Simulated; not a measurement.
# MnH2O2: parallel and opposed starts, part 2 of 2

Wanted: the moments of MnH2O2 and the energy of each order that was tried.

Plane-wave spin-polarised DFT; first run at LDA with U = 4 eV on Mn d; each input names its own settings.

So far. Step 7 (Start 6: antiferro q=(1/2,0,0) +−): The run ends antiferromagnetic, with moments up to 4.26 μB, 0.443 meV an atom below the first run in free energy. Step 8 (Start 7: antiferro q=(1/2,0,1/2) +−): The run ends antiferromagnetic, with moments up to 4.26 μB, 0.361 meV an atom below the first run in free energy.

**9. Start 8: antiferro q=(1/2,1/2,1/2) +−**

An open shell under U can end in several orbital states, so this order is run again from the occupation matrices of the lowest run so far.

input.yaml

```yaml
crystal:
  lattice:
    - [6.740218, 0.0, 0.0]
    - [5.052897, 2.925452, 0.0]
    - [3.549563, 0.662222, 4.957896]
  atoms:
    - { symbol: Mn, position: [0.4597325, 0.005859, 0.0231], spin: 4.5 }
    - { symbol: Mn, position: [0.9597325, 0.005859, 0.0231], spin: -4.5 }
    - { symbol: H, position: [0.7787155, 0.581334, 0.431005] }
    - { symbol: H, position: [0.2787155, 0.581334, 0.431005] }
    - { symbol: H, position: [0.5448825, 0.449318, 0.615968] }
    - { symbol: H, position: [0.0448825, 0.449318, 0.615968] }
    - { symbol: O, position: [0.882759, 0.620003, 0.239209] }
    - { symbol: O, position: [0.382759, 0.620003, 0.239209] }
    - { symbol: O, position: [0.528133, 0.406008, 0.801112] }
    - { symbol: O, position: [0.028133, 0.406008, 0.801112] }
magnetization:
  spin_polarized: true
kpoints:
  mp_grid: { grid: [7, 8, 5] }
hamiltonian:
  xc: lda
  hubbard:
    occupation_matrices:
      a0_more:
        matrix:
          - [0.9969, 0.0, -0.0004, -0.0003, -0.0002]
          - [0.0, 0.9965, 0.0, 0.0, -0.0018]
          - [-0.0004, 0.0, 0.9961, -0.0019, 0.0]
          - [-0.0003, 0.0, -0.0019, 0.9961, 0.0001]
          - [-0.0002, -0.0018, 0.0, 0.0001, 0.9958]
      a0_less:
        matrix:
          - [0.0142, -0.0008, -0.0004, 0.0, -0.0007]
          - [-0.0008, 0.0628, -0.0002, -0.0002, 0.0319]
          - [-0.0004, -0.0002, 0.0701, 0.0349, -0.0001]
          - [0.0, -0.0002, 0.0349, 0.0513, -0.0001]
          - [-0.0007, 0.0319, -0.0001, -0.0001, 0.0503]
    sites:
      - { site: 0, l: d, u_eff: 4.0, starting_ns: [{ spin: up, occupation_matrix: a0_more }, { spin: down, occupation_matrix: a0_less }] }
      - { site: 1, l: d, u_eff: 4.0, starting_ns: [{ spin: up, occupation_matrix: a0_less }, { spin: down, occupation_matrix: a0_more }] }
    projectors: ortho-atomic
scf:
  occupations: { method: fermi_dirac, width: 0.1 }
  lower_state_search: "off"
checkpoint:
  write: ground.run
  compress: false
  write_wavefunctions: false
  write_every: 100000
```

The run is started by

```sh
$ dft run input.yaml --threads 4 --pin off --max-ram 8192MiB --backend cpu --events-out ev --progress --plain --runs-dir out
```

Elapsed: 22 s, on 4 threads of Arm Neoverse V1, shared host; peak memory 1 GiB; 86 s of CPU time.

The run ends antiferromagnetic, with moments up to 4.26 μB, 0.332 meV an atom below the first run in free energy.

It ends on the same state as the earlier run of this order.

**10. Run 9 (antiferro q=(0,1/2,0) +−)**

The same order again, its shells started from the orbital state of the lowest run.

input.yaml, the sections that differ from step 9:

```yaml
crystal:
  lattice:
    - [3.370109, 0.0, 0.0]
    - [3.365576, 5.850904, 0.0]
    - [0.179454, 0.662222, 4.957896]
  atoms:
    - { symbol: Mn, position: [0.948424, 0.0029295, 0.0231], spin: 4.5 }
    - { symbol: Mn, position: [0.948424, 0.5029295, 0.0231], spin: -4.5 }
    - { symbol: H, position: [0.56977, 0.290667, 0.431005] }
    - { symbol: H, position: [0.56977, 0.790667, 0.431005] }
    - { symbol: H, position: [0.155051, 0.224659, 0.615968] }
    - { symbol: H, position: [0.155051, 0.724659, 0.615968] }
    - { symbol: O, position: [0.62473, 0.3100015, 0.239209] }
    - { symbol: O, position: [0.62473, 0.8100015, 0.239209] }
    - { symbol: O, position: [0.263386, 0.203004, 0.801112] }
    - { symbol: O, position: [0.263386, 0.703004, 0.801112] }
kpoints:
  mp_grid: { grid: [8, 4, 6] }
# magnetization, hamiltonian, scf, checkpoint: as in step 9
```

Elapsed: 15 s, on 4 threads; peak memory 0.83 GiB.

The run ends antiferromagnetic, with moments up to 4.26 μB, 0.158 meV an atom below the first run in free energy.

It ends on the same state as the earlier run of this order.

**11. Start 10: antiferro q=(0,0,1/2) +−**

The same order again, its shells started from the orbital state of the lowest run.

input.yaml, the sections that differ from step 10:

```yaml
crystal:
  lattice:
    - [3.370109, 0.0, 0.0]
    - [1.682788, 2.925452, 0.0]
    - [0.358908, 1.324444, 9.915792]
  atoms:
    - { symbol: Mn, position: [0.948424, 0.005859, 0.01155], spin: 4.5 }
    - { symbol: Mn, position: [0.948424, 0.005859, 0.51155], spin: -4.5 }
    - { symbol: H, position: [0.56977, 0.581334, 0.2155025] }
    - { symbol: H, position: [0.56977, 0.581334, 0.7155025] }
    - { symbol: H, position: [0.155051, 0.449318, 0.307984] }
    - { symbol: H, position: [0.155051, 0.449318, 0.807984] }
    - { symbol: O, position: [0.62473, 0.620003, 0.1196045] }
    - { symbol: O, position: [0.62473, 0.620003, 0.6196045] }
    - { symbol: O, position: [0.263386, 0.406008, 0.400556] }
    - { symbol: O, position: [0.263386, 0.406008, 0.900556] }
kpoints:
  mp_grid: { grid: [8, 8, 3] }
# magnetization, hamiltonian, scf, checkpoint: as in step 10
```

The job ended after 14 s (4 threads; peak memory 0.82 GiB).

The run ends antiferromagnetic, with moments up to 4.26 μB, 0.152 meV an atom below the first run in free energy.

It ends on the same state as the earlier run of this order.

**12. Order 11, typed as ferro +**

An open shell under U can end in several orbital states, so this order is run again from the occupation matrices of the lowest run so far.

input.yaml

```yaml
crystal:
  lattice:
    - [3.370109, 0.0, 0.0]
    - [1.682788, 2.925452, 0.0]
    - [0.179454, 0.662222, 4.957896]
  atoms:
    - { symbol: Mn, position: [0.948424, 0.005859, 0.0231], spin: 4.5 }
    - { symbol: H, position: [0.56977, 0.581334, 0.431005] }
    - { symbol: H, position: [0.155051, 0.449318, 0.615968] }
    - { symbol: O, position: [0.62473, 0.620003, 0.239209] }
    - { symbol: O, position: [0.263386, 0.406008, 0.801112] }
magnetization:
  spin_polarized: true
kpoints:
  mp_grid: { grid: [8, 8, 6] }
hamiltonian:
  xc: lda
  hubbard:
    occupation_matrices:
      a0_more:
        matrix:
          - [0.9969, 0.0, -0.0004, -0.0003, -0.0002]
          - [0.0, 0.9965, 0.0, 0.0, -0.0018]
          - [-0.0004, 0.0, 0.9961, -0.0019, 0.0]
          - [-0.0003, 0.0, -0.0019, 0.9961, 0.0001]
          - [-0.0002, -0.0018, 0.0, 0.0001, 0.9958]
      a0_less:
        matrix:
          - [0.0142, -0.0008, -0.0004, 0.0, -0.0007]
          - [-0.0008, 0.0628, -0.0002, -0.0002, 0.0319]
          - [-0.0004, -0.0002, 0.0701, 0.0349, -0.0001]
          - [0.0, -0.0002, 0.0349, 0.0513, -0.0001]
          - [-0.0007, 0.0319, -0.0001, -0.0001, 0.0503]
    sites:
      - { site: 0, l: d, u_eff: 4.0, starting_ns: [{ spin: up, occupation_matrix: a0_more }, { spin: down, occupation_matrix: a0_less }] }
    projectors: ortho-atomic
scf:
  occupations: { method: fermi_dirac, width: 0.1 }
  lower_state_search: "off"
checkpoint:
  write: ground.run
  compress: false
  write_wavefunctions: false
  write_every: 100000
```

Elapsed: 15 s, on 4 threads; peak memory 0.69 GiB.

The run ends ferromagnetic, with moments up to 4.26 μB.

It ends on the same state as the earlier run of this order.

**13. Energies of the orders**

Lowest of the starts tried; no proof of the ground state. Ranking, by row:

```
                 typed order        final state  order kept  energy over the lowest (meV an atom)  energy (meV a magnetic atom)  largest moment (μB)  net moment (μB a cell)  atoms
    antiferro q=(1/2,0,0) +-  antiferromagnetic         yes                                     0                             0                4.256                       0     10
  antiferro q=(1/2,0,1/2) +-  antiferromagnetic         yes                                 0.082                         0.412                4.256                       0     10
antiferro q=(1/2,1/2,1/2) +-  antiferromagnetic         yes                                 0.112                         0.558                4.257                       0     10
    antiferro q=(0,1/2,0) +-  antiferromagnetic         yes                                 0.285                         1.425                4.256                       0     10
    antiferro q=(0,0,1/2) +-  antiferromagnetic         yes                                 0.291                         1.456                4.261                       0     10
                     ferro +      ferromagnetic         yes                                 0.443                         2.216                4.262                       5      5
```

**14. Check by the couplings**

Couplings from a run on the lowest state (constrained moments), the nearest shells, then any above a tenth of the largest J:

```
 pair  distance (Å)  mean J (meV)  range within the shell (meV)
Mn–Mn          3.37        -0.218                          0.22
Mn–Mn          5.01      -0.00294                             0
Mn–Mn          5.65       -5.9e-4                             0
Mn–Mn          5.76       -0.0065                             0
Mn–Mn          5.84        0.0111                             0
Mn–Mn          5.85       0.00508                             0
Mn–Mn          5.93       -0.0625                             0
Mn–Mn          6.13       -0.0366                             0
Mn–Mn          6.74       -0.0717                             0
Mn–Mn          6.75       -0.0796                        0.0052
```

With E = −Σ J e·e over ordered pairs, summed pair by pair out to 11.77 Å, the orders cost (meV a magnetic atom):

```
                 typed order  self-consistent  from the couplings
    antiferro q=(1/2,0,0) +-              0.0                 0.0
  antiferro q=(1/2,0,1/2) +-              0.4                 0.5
antiferro q=(1/2,1/2,1/2) +-              0.6                 0.3
    antiferro q=(0,1/2,0) +-              1.4                 1.0
    antiferro q=(0,0,1/2) +-              1.5                 1.7
                     ferro +              2.2                 2.5
```

**15. What came out**

| Item | Value |
| --- | --- |
| lowest state found | antiferromagnetic (typed antiferro q=(1/2,0,0) +−) |
| largest site moment in that state | 4.26 μB |
| net moment a cell in that state | 0 μB |
| next state | antiferromagnetic, 0.412 meV a magnetic atom higher |

What this shows: Of the runs that finished, the antiferromagnetic state from the start «antiferro q=(1/2,0,0) +−» lies lowest, with moments up to 4.26 μB, 0.41 meV a magnetic atom below the next, another antiferromagnetic state. The two lowest states lie so close that the mesh, the functional or spin–orbit coupling could swap them. The moments on Mn change by no more than 1 % between the orders, so they keep their size. A coupling run on the lowest state with moments reads a negative rotation (-1.4 meV a cell at q = (0.00, 0.25, 0.00) of its cell, a point of a coarse mesh), so another order, collinear or not, may lie lower; for orders in the ranking the self-consistent energies outweigh this reading. The couplings rank the orders otherwise than the self-consistent runs; why was not tested.

To bear in mind: The k meshes of the cells are not all equivalent, which blurs small differences. Only 6 distinct end states were reached, which is no proof of the ground state: further patterns and wavevectors are not in the ranking. The cell is a computed entry of a database, at its computed volume; whether it is the phase that this substance takes at low temperature was not checked, so the results belong to this structure alone. The program's own search for lower states was off in the run that this rests on.

[Logs and program files are shortened in this print: banners, set-up blocks, solver, clock and traceback lines can be left out without a mark of their own.]

[Logs are printed without paths, hosts, clocks, repeated set-up lines and the standing remarks that a program may print on its own settings, such as how far it seeks lower states.]

[Hosts, paths, dates, database ids (printed as entryN), source tags and the programs' standing remarks are cut or masked in the printed files.]

[Where a cell is said to come from a database of computed structures, the database is the Materials Project.]
